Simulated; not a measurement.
# Charge state −2 of O_i (8-fold void) in Al2O3 (R-3c)

How does the lattice of Al2O3 (R-3c) respond to O_i (8-fold void) at charge −2, and which states lie at the filling edge? The model is a cell of 80 host atoms with 1 O put in.

Program: an electronic-structure code. Level of theory: plane-wave PAW DFT, PBEsol; relaxation and single points of a defect supercell at fixed charge in a uniform background. Results are calculated unless marked as measured.

### 1. Set-up

The cell holds 81 atoms: 32 Al and 49 O. Cell: a = 10.280 Å, b = 10.280 Å, c = 10.280 Å, α = 55.3°, β = 55.3°, γ = 55.3°. It derives from Al2O3 (space group R-3c). Nearest the centre at fractional (0.495, 0.496, 0.009): O81 at 0.00 Å, Al63 at 1.93 Å, Al12 at 1.93 Å, O47 at 1.93 Å, O10 at 1.93 Å, O59 at 1.98 Å, O28 at 1.99 Å, O75 at 2.04 Å. The cell carries charge −2.

Screening for the image-charge correction: ε∞ = (3.30, 3.30, 3.26), ε0 = (9.72, 9.72, 11.81), from a response run on this crystal (DFPT, PBEsol) at that run's own cell.

The cell's shortest repeat is 9.5 Å.

The total moment is held at 2 μB.

### 2. Geometry, PBEsol

Each atom starts 0.05 Å or so off its site in a random direction. Forces are taken at one point at (¼, ¼, ¼). The cell holds 2 electrons more than the neutral one, with a uniform background that keeps it neutral on the whole. The moment is locked at 2 μB to get this spin state; other moments, where tried, are runs of their own.

File qm2_M2.relax/input.yaml:

```yaml
crystal:
  lattice:
    - [4.77386743, 2.75619364, 8.67653806]
    - [-4.77386743, 2.75619364, 8.67653806]
    - [0.0, -5.51238729, 8.67653806]
  atoms:
    - { symbol: Al, position: [0.32396044, 0.32396044, 0.32396044] }
    - { symbol: Al, position: [0.42603956, 0.42603956, 0.42603956] }
    - { symbol: Al, position: [0.07396044, 0.07396044, 0.07396044] }
    - { symbol: Al, position: [0.17603956, 0.17603956, 0.17603956] }
    - { symbol: O, position: [0.22207012, 0.02792988, 0.375] }
    - { symbol: O, position: [0.47207012, 0.125, 0.27792988] }
    - { symbol: O, position: [0.02792988, 0.375, 0.22207012] }
    - { symbol: O, position: [0.375, 0.22207012, 0.02792988] }
    - { symbol: O, position: [0.125, 0.27792988, 0.47207012] }
    - { symbol: O, position: [0.27792988, 0.47207012, 0.125] }
    - { symbol: Al, position: [0.32396044, 0.32396044, 0.82396044] }
    - { symbol: Al, position: [0.42603956, 0.42603956, 0.92603956] }
    - { symbol: Al, position: [0.07396044, 0.07396044, 0.57396044] }
    - { symbol: Al, position: [0.17603956, 0.17603956, 0.67603956] }
    - { symbol: O, position: [0.22207012, 0.02792988, 0.875] }
    - { symbol: O, position: [0.47207012, 0.125, 0.77792988] }
    - { symbol: O, position: [0.02792988, 0.375, 0.72207012] }
    - { symbol: O, position: [0.375, 0.22207012, 0.52792988] }
    - { symbol: O, position: [0.125, 0.27792988, 0.97207012] }
    - { symbol: O, position: [0.27792988, 0.47207012, 0.625] }
    - { symbol: Al, position: [0.32396044, 0.82396044, 0.32396044] }
    - { symbol: Al, position: [0.42603956, 0.92603956, 0.42603956] }
    - { symbol: Al, position: [0.07396044, 0.57396044, 0.07396044] }
    - { symbol: Al, position: [0.17603956, 0.67603956, 0.17603956] }
    - { symbol: O, position: [0.22207012, 0.52792988, 0.375] }
    - { symbol: O, position: [0.47207012, 0.625, 0.27792988] }
    - { symbol: O, position: [0.02792988, 0.875, 0.22207012] }
    - { symbol: O, position: [0.375, 0.72207012, 0.02792988] }
    - { symbol: O, position: [0.125, 0.77792988, 0.47207012] }
    - { symbol: O, position: [0.27792988, 0.97207012, 0.125] }
    - { symbol: Al, position: [0.32396044, 0.82396044, 0.82396044] }
    - { symbol: Al, position: [0.42603956, 0.92603956, 0.92603956] }
    - { symbol: Al, position: [0.07396044, 0.57396044, 0.57396044] }
    - { symbol: Al, position: [0.17603956, 0.67603956, 0.67603956] }
    - { symbol: O, position: [0.22207012, 0.52792988, 0.875] }
    - { symbol: O, position: [0.47207012, 0.625, 0.77792988] }
    - { symbol: O, position: [0.02792988, 0.875, 0.72207012] }
    - { symbol: O, position: [0.375, 0.72207012, 0.52792988] }
    - { symbol: O, position: [0.125, 0.77792988, 0.97207012] }
    - { symbol: O, position: [0.27792988, 0.97207012, 0.625] }
    - { symbol: Al, position: [0.82396044, 0.32396044, 0.32396044] }
    - { symbol: Al, position: [0.92603956, 0.42603956, 0.42603956] }
    - { symbol: Al, position: [0.57396044, 0.07396044, 0.07396044] }
    - { symbol: Al, position: [0.67603956, 0.17603956, 0.17603956] }
    - { symbol: O, position: [0.72207012, 0.02792988, 0.375] }
    - { symbol: O, position: [0.97207012, 0.125, 0.27792988] }
    - { symbol: O, position: [0.52792988, 0.375, 0.22207012] }
    - { symbol: O, position: [0.875, 0.22207012, 0.02792988] }
    - { symbol: O, position: [0.625, 0.27792988, 0.47207012] }
    - { symbol: O, position: [0.77792988, 0.47207012, 0.125] }
    - { symbol: Al, position: [0.82396044, 0.32396044, 0.82396044] }
    - { symbol: Al, position: [0.92603956, 0.42603956, 0.92603956] }
    - { symbol: Al, position: [0.57396044, 0.07396044, 0.57396044] }
    - { symbol: Al, position: [0.67603956, 0.17603956, 0.67603956] }
    - { symbol: O, position: [0.72207012, 0.02792988, 0.875] }
    - { symbol: O, position: [0.97207012, 0.125, 0.77792988] }
    - { symbol: O, position: [0.52792988, 0.375, 0.72207012] }
    - { symbol: O, position: [0.875, 0.22207012, 0.52792988] }
    - { symbol: O, position: [0.625, 0.27792988, 0.97207012] }
    - { symbol: O, position: [0.77792988, 0.47207012, 0.625] }
    - { symbol: Al, position: [0.82396044, 0.82396044, 0.32396044] }
    - { symbol: Al, position: [0.92603956, 0.92603956, 0.42603956] }
    - { symbol: Al, position: [0.57396044, 0.57396044, 0.07396044] }
    - { symbol: Al, position: [0.67603956, 0.67603956, 0.17603956] }
    - { symbol: O, position: [0.72207012, 0.52792988, 0.375] }
    - { symbol: O, position: [0.97207012, 0.625, 0.27792988] }
    - { symbol: O, position: [0.52792988, 0.875, 0.22207012] }
    - { symbol: O, position: [0.875, 0.72207012, 0.02792988] }
    - { symbol: O, position: [0.625, 0.77792988, 0.47207012] }
    - { symbol: O, position: [0.77792988, 0.97207012, 0.125] }
    - { symbol: Al, position: [0.82396044, 0.82396044, 0.82396044] }
    - { symbol: Al, position: [0.92603956, 0.92603956, 0.92603956] }
    - { symbol: Al, position: [0.57396044, 0.57396044, 0.57396044] }
    - { symbol: Al, position: [0.67603956, 0.67603956, 0.67603956] }
    - { symbol: O, position: [0.72207012, 0.52792988, 0.875] }
    - { symbol: O, position: [0.97207012, 0.625, 0.77792988] }
    - { symbol: O, position: [0.52792988, 0.875, 0.72207012] }
    - { symbol: O, position: [0.875, 0.72207012, 0.52792988] }
    - { symbol: O, position: [0.625, 0.77792988, 0.97207012] }
    - { symbol: O, position: [0.77792988, 0.97207012, 0.625] }
    - { symbol: O, position: [0.494839, 0.495925, 0.009237] }
  host:
    repeats: [2, 2, 2]
    atoms:
      - { symbol: Al, position: [0.64792089, 0.64792089, 0.64792089] }
      - { symbol: Al, position: [0.85207911, 0.85207911, 0.85207911] }
      # ... 8 more atoms of the perfect host
total_charge: -2
basis:
  ecutwfc: 420
  xc_grid: 2
hamiltonian:
  xc: pbesol
kpoints:
  mp_grid: { grid: [1, 1, 1], shift: [0.25, 0.25, 0.25] }
magnetization:
  spin_polarized: true
  initial_magnetization: 2
  spin_locking: { lock_magnetization: hard }
scf:
  occupations: { method: fixed }
  max_iter: 80
output:
  forces: true
  charged_corrections:
    epsilon: [3.3, 3.3, 3.26]
    static_epsilon: [9.72, 9.72, 11.81]
    defect_position: [0.494839, 0.495925, 0.009237]
relax:
  f_tol: 0.02
  max_steps: 80
  random_displacement: { amplitude: 0.05, seed: 7955 }
checkpoint:
  write: "../qm2_M2.relax.run"
  compress: false
  write_wavefunctions: true
  write_every: 100000
```

The run is started by

```bash
dft run input.yaml --threads 8 --pin off --max-ram 22609MiB --backend cpu --events-out ev --progress --plain --runs-dir out
```

Numbers of over 12 decimals in the logs are rounded to 6 here.

What it wrote:

```text
[... repeated set-up lines and file paths are left out, and long positions are rounded to six places ...]
Engine: dft, aarch64-unknown-linux-gnu
Pseudopotentials: kind: paw
Pseudopotential: Al, paw, valence charge 3, recommended cutoff 420 eV (normal), Al.paw
Pseudopotential: O, paw, valence charge 6, recommended cutoff 420 eV (normal), O.paw
Functional definition: PBEsol
  exchange = pbesol_x
  correlation = pbesol_c
Crystal: 81 atoms, lattice volume = 684.980 Å³
Basis set: ecut = 420 eV, 13367 PW (Γ), exchange–correlation on 144×144×144 points (8 copies of the dense FFT grid, shifted against one another)
Bands: 278, of which v1, the nominal top of the filled ones, is band 196 counted from 1 (195 counted from 0)
Symmetry: 1 space group operations
k-points: 1
Non-local potential: Al, projectors of the file, l = 0: 2, l = 1: 2, l = 2: 1
Non-local potential: O, projectors of the file, l = 0: 2, l = 1: 2, l = 2: 1
PAW form: soft (Blöchl's): semilocal exchange-correlation on the pseudo side does not see the compensation charge
PAW frozen core: Al, regenerated for the run's functional, and the local potential with it (the file was generated under x = pbe(κ = 0.804, μ = 0.219515), c = pbe(β = 0.066725))
PAW frozen core: O, regenerated for the run's functional, and the local potential with it (the file was generated under x = pbe(κ = 0.804, μ = 0.219515), c = pbe(β = 0.066725))
PAW one-centre angular grid: Al, 110 points (default); XC on 64 Gauss nodes
PAW one-centre angular grid: O, 110 points (default); XC on 64 Gauss nodes
Initial density: superposition of atomic densities (chi_scale 0.1, normalization cell, long waves kept (reshape's long-wave potential 0.17 eV rms))
Starting moments: Σ|m| = 2 μB on 81 of 81 sites
Initial wavefunctions: pseudopotential atomic-orbital guess
Functional: x = pbesol(κ = 0.804, μ = 0.123457), c = pbesol(β = 0.046)
SCF iter   1: F=—  HF=-44376.880077 eV  |F-HF|=—  |Δ(HF+E_count)|=         —  Δρ=5.59e-2 (↑5.50e-2 ↓5.59e-2)  dr2=7.79e1  dr2_m=8.74e-1  M=2.000 μB ∫|m|=2.001 μB  β_m=0.30  ethr=3.10e-3  ⟨swp⟩=5.0  Hψ=1688  notcnv=0  defer=156
preconditioner: auto → Resta (q_TF=auto, 2.486 Å⁻¹)  ε∞=3.4  [insulator: Δε(μ)=0.249 eV  Ē_g=18.218 eV  n_scr=174 (ndim 8)  ℏωp=28.1 eV  f_vac=0.000  ε∞_Penn≈3.4]
spin=Collinear: Resta preconditioning applied to the charge; magnetization (m = ρ↑ − ρ↓) channel mixes plain (no charge-response kernel on spin).
SCF iter   2: F=—  HF=-44359.686433 eV  |F-HF|=—  |Δ(HF+E_count)|=    1.72e1  Δρ=2.96e-2 (↑2.83e-2 ↓2.96e-2)  dr2=2.01e1  dr2_m=4.52e-1  M=2.000 μB ∫|m|=2.006 μB  β_m=0.44  ethr=3.10e-3  ⟨swp⟩=2.5  Hψ=931  notcnv=0  defer=158
SCF iter   3: F=—  HF=-44354.518221 eV  |F-HF|=—  |Δ(HF+E_count)|=    5.17e0  Δρ=1.31e-2 (↑1.21e-2 ↓1.31e-2)  dr2=1.94e0  dr2_m=8.24e-2  M=2.000 μB ∫|m|=2.038 μB  β_m=0.69  ethr=3.10e-3  ⟨swp⟩=3.0  Hψ=799  notcnv=0  defer=159
SCF iter   4: F=—  HF=-44354.199648 eV  |F-HF|=—  |Δ(HF+E_count)|=   3.19e-1  Δρ=1.52e-3 (↑1.52e-3 ↓1.18e-3)  dr2=3.11e-2  dr2_m=7.78e-4  M=2.000 μB ∫|m|=2.065 μB  β_m=0.66  ethr=4.95e-4  ⟨swp⟩=2.0  Hψ=727  notcnv=0  defer=159
SCF iter   5: F=—  HF=-44354.197604 eV  |F-HF|=—  |Δ(HF+E_count)|=   2.04e-3  Δρ=5.65e-4 (↑5.01e-4 ↓5.65e-4)  dr2=4.05e-3  dr2_m=1.99e-4  M=2.000 μB ∫|m|=2.063 μB  β_m=0.68  ethr=7.92e-6  ⟨swp⟩=4.0  Hψ=714  notcnv=0  defer=160
SCF iter   6: F=—  HF=-44354.199157 eV  |F-HF|=—  |Δ(HF+E_count)|=   1.55e-3  Δρ=1.95e-4 (↑1.95e-4 ↓1.84e-4)  dr2=4.80e-4  dr2_m=3.94e-5  M=2.000 μB ∫|m|=2.063 μB  β_m=0.84  ethr=1.03e-6  ⟨swp⟩=2.5  Hψ=874  notcnv=0  defer=160
SCF iter   7: F=—  HF=-44354.199586 eV  |F-HF|=—  |Δ(HF+E_count)|=   4.28e-4  Δρ=1.03e-4 (↑8.77e-5 ↓1.03e-4)  dr2=1.72e-4  dr2_m=5.19e-6  M=2.000 μB ∫|m|=2.062 μB  β_m=0.71  ethr=1.22e-7  ⟨swp⟩=2.0  Hψ=707  notcnv=0  defer=160
SCF iter   8: F=—  HF=-44354.199575 eV  |F-HF|=—  |Δ(HF+E_count)|=   1.08e-5  Δρ=2.36e-5 (↑1.68e-5 ↓2.36e-5)  dr2=9.62e-6  dr2_m=4.23e-7  M=2.000 μB ∫|m|=2.062 μB  β_m=0.79  ethr=2.55e-9  ⟨swp⟩=3.0  Hψ=1675  notcnv=0
SCF iter   9: F=-44354.199577 eV  HF=-44354.199578 eV  |F-HF|=8.77e-7  |Δ(HF+E_count)|=   2.76e-6  Δρ=8.74e-6 (↑8.04e-6 ↓8.74e-6)  dr2=1.57e-6  dr2_m=6.93e-9  M=2.000 μB ∫|m|=2.062 μB  ethr=2.45e-9  ⟨swp⟩=4.0  Hψ=1259  notcnv=0
SCF 1 converged in 9 iterations: F = -44354.199577 eV  dr2 = 1.57e-6
  greatest PAW one-centre occupation: 0.901 electrons in one spin orbital (limit 2), on the O atom at site 80 (counted from 0), in its partial waves of l = 0
relax step   1: F+E_penalty+E_count = -44354.19957665 eV  Δ(F+E_penalty+E_count) = +0.000e0 eV  max|allowed force component| = 5.300e0 eV/Å  Δτ_max = 0.0000 Å  (9 SCF iters, dr2 threshold 1.00e-5 eV, accepted)
[... the SCF cycles and remarks between the steps are left out from here to the last step ...]
relax step   2: F+E_penalty+E_count = -44358.38431211 eV  Δ(F+E_penalty+E_count) = -4.185e0 eV  max|allowed force component| = 2.086e0 eV/Å  Δτ_max = 0.1711 Å  (7 SCF iters, dr2 threshold 1.00e-4 eV, accepted)
relax step   3: F+E_penalty+E_count = -44359.42973343 eV  Δ(F+E_penalty+E_count) = -1.045e0 eV  max|allowed force component| = 1.594e0 eV/Å  Δτ_max = 0.1603 Å  (7 SCF iters, dr2 threshold 1.00e-4 eV, accepted)
relax step   4: F+E_penalty+E_count = -44359.63176577 eV  Δ(F+E_penalty+E_count) = -2.020e-1 eV  max|allowed force component| = 1.457e-1 eV/Å  Δτ_max = 0.0690 Å  (8 SCF iters, dr2 threshold 1.00e-4 eV, accepted)
relax step   5: F+E_penalty+E_count = -44359.04159984 eV  Δ(F+E_penalty+E_count) = +5.902e-1 eV  max|allowed force component| = 1.668e0 eV/Å  Δτ_max = 0.1952 Å  (8 SCF iters, dr2 threshold 1.33e-6 eV, rejected (line search))
relax step   6: F+E_penalty+E_count = -44359.65539921 eV  Δ(F+E_penalty+E_count) = -2.363e-2 eV  max|allowed force component| = 7.525e-2 eV/Å  Δτ_max = 0.0224 Å  (10 SCF iters, accepted)
relax step   7: F+E_penalty+E_count = -44359.66091995 eV  Δ(F+E_penalty+E_count) = -5.521e-3 eV  max|allowed force component| = 5.856e-2 eV/Å  Δτ_max = 0.0172 Å  (8 SCF iters, accepted)
relax step   8: F+E_penalty+E_count = -44359.66274354 eV  Δ(F+E_penalty+E_count) = -1.824e-3 eV  max|allowed force component| = 2.705e-2 eV/Å  Δτ_max = 0.0069 Å  (6 SCF iters, dr2 threshold 9.14e-7 eV, accepted)
relax step   9: F+E_penalty+E_count = -44359.66345050 eV  Δ(F+E_penalty+E_count) = -7.070e-4 eV  max|allowed force component| = 2.494e-2 eV/Å  Δτ_max = 0.0049 Å  (7 SCF iters, accepted)
relax step  10: F+E_penalty+E_count = -44359.66356771 eV  Δ(F+E_penalty+E_count) = -1.172e-4 eV  max|allowed force component| = 2.218e-2 eV/Å  Δτ_max = 0.0024 Å  (7 SCF iters, accepted)
SCF iter   1: F=—  HF=-44359.663145 eV  |F-HF|=—  |Δ(HF+E_count)|=         —  Δρ=1.30e-4 (↑6.09e-5 ↓1.30e-4)  dr2=4.28e-5  dr2_m=3.57e-5  M=2.000 μB ∫|m|=2.053 μB  β_m=0.30  ethr=1.35e-7  ⟨swp⟩=4.0  Hψ=1076  notcnv=0  defer=159
SCF iter   2: F=—  HF=-44359.663652 eV  |F-HF|=—  |Δ(HF+E_count)|=   5.07e-4  Δρ=9.20e-5 (↑4.39e-5 ↓9.20e-5)  dr2=2.04e-5  dr2_m=1.89e-5  M=2.000 μB ∫|m|=2.053 μB  β_m=0.65  ethr=1.09e-8  ⟨swp⟩=2.0  Hψ=867  notcnv=0  defer=151
SCF iter   3: F=—  HF=-44359.663664 eV  |F-HF|=—  |Δ(HF+E_count)|=   1.15e-5  Δρ=1.44e-5 (↑7.03e-6 ↓1.44e-5)  dr2=1.31e-6  dr2_m=3.18e-7  M=2.000 μB ∫|m|=2.053 μB  β_m=0.64  ethr=5.20e-9  ⟨swp⟩=2.0  Hψ=790  notcnv=0  defer=151
SCF iter   4: F=—  HF=-44359.663663 eV  |F-HF|=—  |Δ(HF+E_count)|=   1.12e-7  Δρ=5.88e-6 (↑2.66e-6 ↓5.88e-6)  dr2=1.39e-7  dr2_m=6.31e-8  M=2.000 μB ∫|m|=2.053 μB  β_m=0.77  ethr=3.35e-10  ⟨swp⟩=2.0  Hψ=752  notcnv=0  defer=151
iter 5 did not close the SCF: its close was put off for a magnetic moment that had not settled (scf_convergence_deferred on its scf_iter line)
SCF iter   5: F=-44359.663663 eV  HF=-44359.663663 eV  |F-HF|=2.19e-8  |Δ(HF+E_count)|=   1.73e-8  Δρ=2.37e-6 (↑1.06e-6 ↓2.37e-6)  dr2=3.46e-8  dr2_m=9.07e-9  M=2.000 μB ∫|m|=2.053 μB  β_m=0.80  ethr=2.55e-11  ⟨swp⟩=4.0  Hψ=1326  notcnv=0
SCF iter   6: F=-44359.663663 eV  HF=-44359.663663 eV  |F-HF|=9.76e-9  |Δ(HF+E_count)|=  5.17e-10  Δρ=1.12e-6 (↑6.85e-7 ↓1.12e-6)  dr2=1.23e-8  dr2_m=1.48e-9  M=2.000 μB ∫|m|=2.053 μB  ethr=8.83e-12  ⟨swp⟩=1.0  Hψ=1359  notcnv=0
SCF 11 converged in 6 iterations: F = -44359.663663 eV  dr2 = 1.23e-8
relax step  11: F+E_penalty+E_count = -44359.66366346 eV  Δ(F+E_penalty+E_count) = -9.576e-5 eV  max|allowed force component| = 1.712e-2 eV/Å  Δτ_max = 0.0021 Å  (6 SCF iters, accepted)
NSCF: frozen V_eff on 1 k-points
the band table was solved once a step of the walk had ended and its energy, with any forces and stress, was formed, with the checks that follow a solve (2812 applications of the Hamiltonian). They found nothing against the state; [...]
SCF converged after 6 iterations
Stability checked in part: among states of this total moment the steps that led to this state did not find it unstable. No probe was made; neither looks for a lower state of another moment (fixed_total_moment; see scf.lower_state_search)
Magnetization: 2.0000 μB (197.0000 up, 195.0000 down)
Absolute magnetization: 2.0546 μB (∫|ρ↑−ρ↓|, with the PAW one-centre terms)
Spin contamination: 0.0024 ħ² per cell (⟨S²⟩ above its minimum at these occupations)
Per-site moments (μB) at R_I (Å): [(0.00403168, 0.759422), (0.00492756, 0.764025), (0.00470907, 0.764088), [... 78 left out ...]
Free energy (F): -44359.663663 eV
Harris-Foulkes:  -44359.663663 eV  (|F-HF|=9.76e-9)
Internal energy: -44359.663663 eV  (E = F + TS)
E sigma→0 (E₀):  -44359.663663 eV
Fermi energy:    12.223619 (↑ 14.000372, ↓ 9.849927) eV
--- Per-component energies (eV) ---
  E_band       = 550.280543
  E_kinetic    = 9658.886966
  E_local      = -16051.072564  (includes V_loc(G=0)·N_el)
  E_nonlocal   = 2671.422285
  E_hartree    = 5923.394052
  E_xc         = -4947.088998
  E_vxc        = -5670.100154  (∫ρ·V_xc dr)
  E_paw        = -22051.549298  (= ΣΔE_a)
  E_vpaw       = -1905.767570  (= ΣTr[D̂ρ^β])
  E_aug_tail   = 0.123625  (compensation charges beyond the density's cutoff)
  E_ewald      = -19566.121287
  E_core_change = 2.341556  (= ΣΔE_core)
  E_smearing   = -0.000000  (= −TS)
  E_closure    = -0.000000  (closes the sum)
  E_deformation_potential = -37.450797  (in the stress; not in F)
  Σ components = -44359.663663   (vs F -44359.663663, Δ=0.00e0)
--- Forces (eV/Å), atoms counted from 1 ---
  atom   1  Al    -0.00088577    -0.00152469    -0.00228799
  atom   2  Al     0.00052713    -0.00046207    -0.00096198
  [... 7 atoms left out ...]
  atom  10  O      0.00093731    -0.00722741    -0.00166168
  [... 1 atom left out ...]
  atom  12  Al     0.00742926     0.00128316    -0.00708012
  [... 15 atoms left out ...]
  atom  28  O     -0.00408813     0.00116246     0.00838073
  [... 7 atoms left out ...]
  atom  36  O      0.00116800     0.00159507     0.00180750
  [... 10 atoms left out ...]
  atom  47  O     -0.00130799     0.00531788     0.00101696
  [... 11 atoms left out ...]
  atom  59  O     -0.00191272    -0.00044707     0.00264101
  [... 3 atoms left out ...]
  atom  63  Al     0.00591517    -0.00433302    -0.00249973
  [... 11 atoms left out ...]
  atom  75  O      0.00169682    -0.00315987    -0.00345435
  [... 5 atoms left out ...]
  atom  81  O     -0.01712427     0.00499118    -0.00412498
  max |Σ_I F_I| component: 7.23e-6 eV/Å
--- Charged-cell corrections in eV (Makov–Payne, q = -2.000 e, ε = [9.720, 9.720, 11.810]) ---
  F (periodic)     = -44359.663663  (uncorrected; the corrections below are reported, never added to it)
  E_corr1          = +0.909765  (monopole, q²α_M/2ε̄L, of the cell on which ε is isotropic)
  F Makov-Payne    = -44358.753899  (F + E_corr1; no measured alignment; for a localised charge, not one spread in a band: unchecked)
  no potential alignment in this run, which stands beside a crystal: run the host's input off dft write-host-input, and read the two finished runs by dft place-levels (neither reads a slab, a wire or a sheet, whose cell leaves a vacuum)
--- Band table (eV) ---
  k-point 0 ↑: bands = ["-11.4995", "-10.9727", "-10.5112", "-10.4960", [... 270 left out ...] "20.7711", "20.8038", "20.8468", "20.8853"]
  k-point 0 ↓: bands = ["-11.4538", "-10.9267", "-10.4725", "-10.4598", [... 270 left out ...] "20.8206", "20.8475", "20.8910", "20.9287"]
--- Relaxed structure (11 steps of the walk, 10 accepted, 0 SCFs on fresh bases) ---
  F+E_penalty+E_count = -44359.66366346 eV   max|allowed force component| = 1.712e-2 eV/Å
  atoms:
    - { symbol: Al, position: [0.321024, 0.320957, 0.328754] }
    - { symbol: Al, position: [0.425558, 0.425878, 0.427892] }
    [... 7 atoms left out ...]
    - { symbol: O, position: [0.251521, 0.461628, 0.146108] }
    [... 1 atom left out ...]
    - { symbol: Al, position: [0.430004, 0.426724, 0.937442] }
    [... 15 atoms left out ...]
    - { symbol: O, position: [0.355998, 0.749497, 0.033622] }
    [... 7 atoms left out ...]
    - { symbol: O, position: [0.466198, 0.640568, 0.762496] }
    [... 10 atoms left out ...]
    - { symbol: O, position: [0.531607, 0.357851, 0.241149] }
    [... 11 atoms left out ...]
    - { symbol: O, position: [0.642701, 0.248726, 0.966424] }
    [... 3 atoms left out ...]
    - { symbol: Al, position: [0.568920, 0.573775, 0.064260] }
    [... 11 atoms left out ...]
    - { symbol: O, position: [0.747491, 0.541069, 0.853211] }
    [... 5 atoms left out ...]
    - { symbol: O, position: [0.502613, 0.496792, 0.001774] }
```

The job ended after 2 min (8 threads of Arm Neoverse V2, shared host; peak memory 2.4 GiB).

(Continued in part 2 of 2.)

[Logs are printed without paths, hosts, clocks, repeated set-up lines and the standing remarks that a program may print on its own settings, such as how far it seeks lower states.]

[Hosts, paths, dates, database ids (printed as entryN), source tags and the programs' standing remarks are cut or masked in the printed files.]

[A defect's name tells the site on which it was built; relaxed atoms can leave that site.]

[For some hosts the program warned that the k-mesh of the response run may be too coarse for force constants and the static dielectric constant; such warnings are not shown here.]
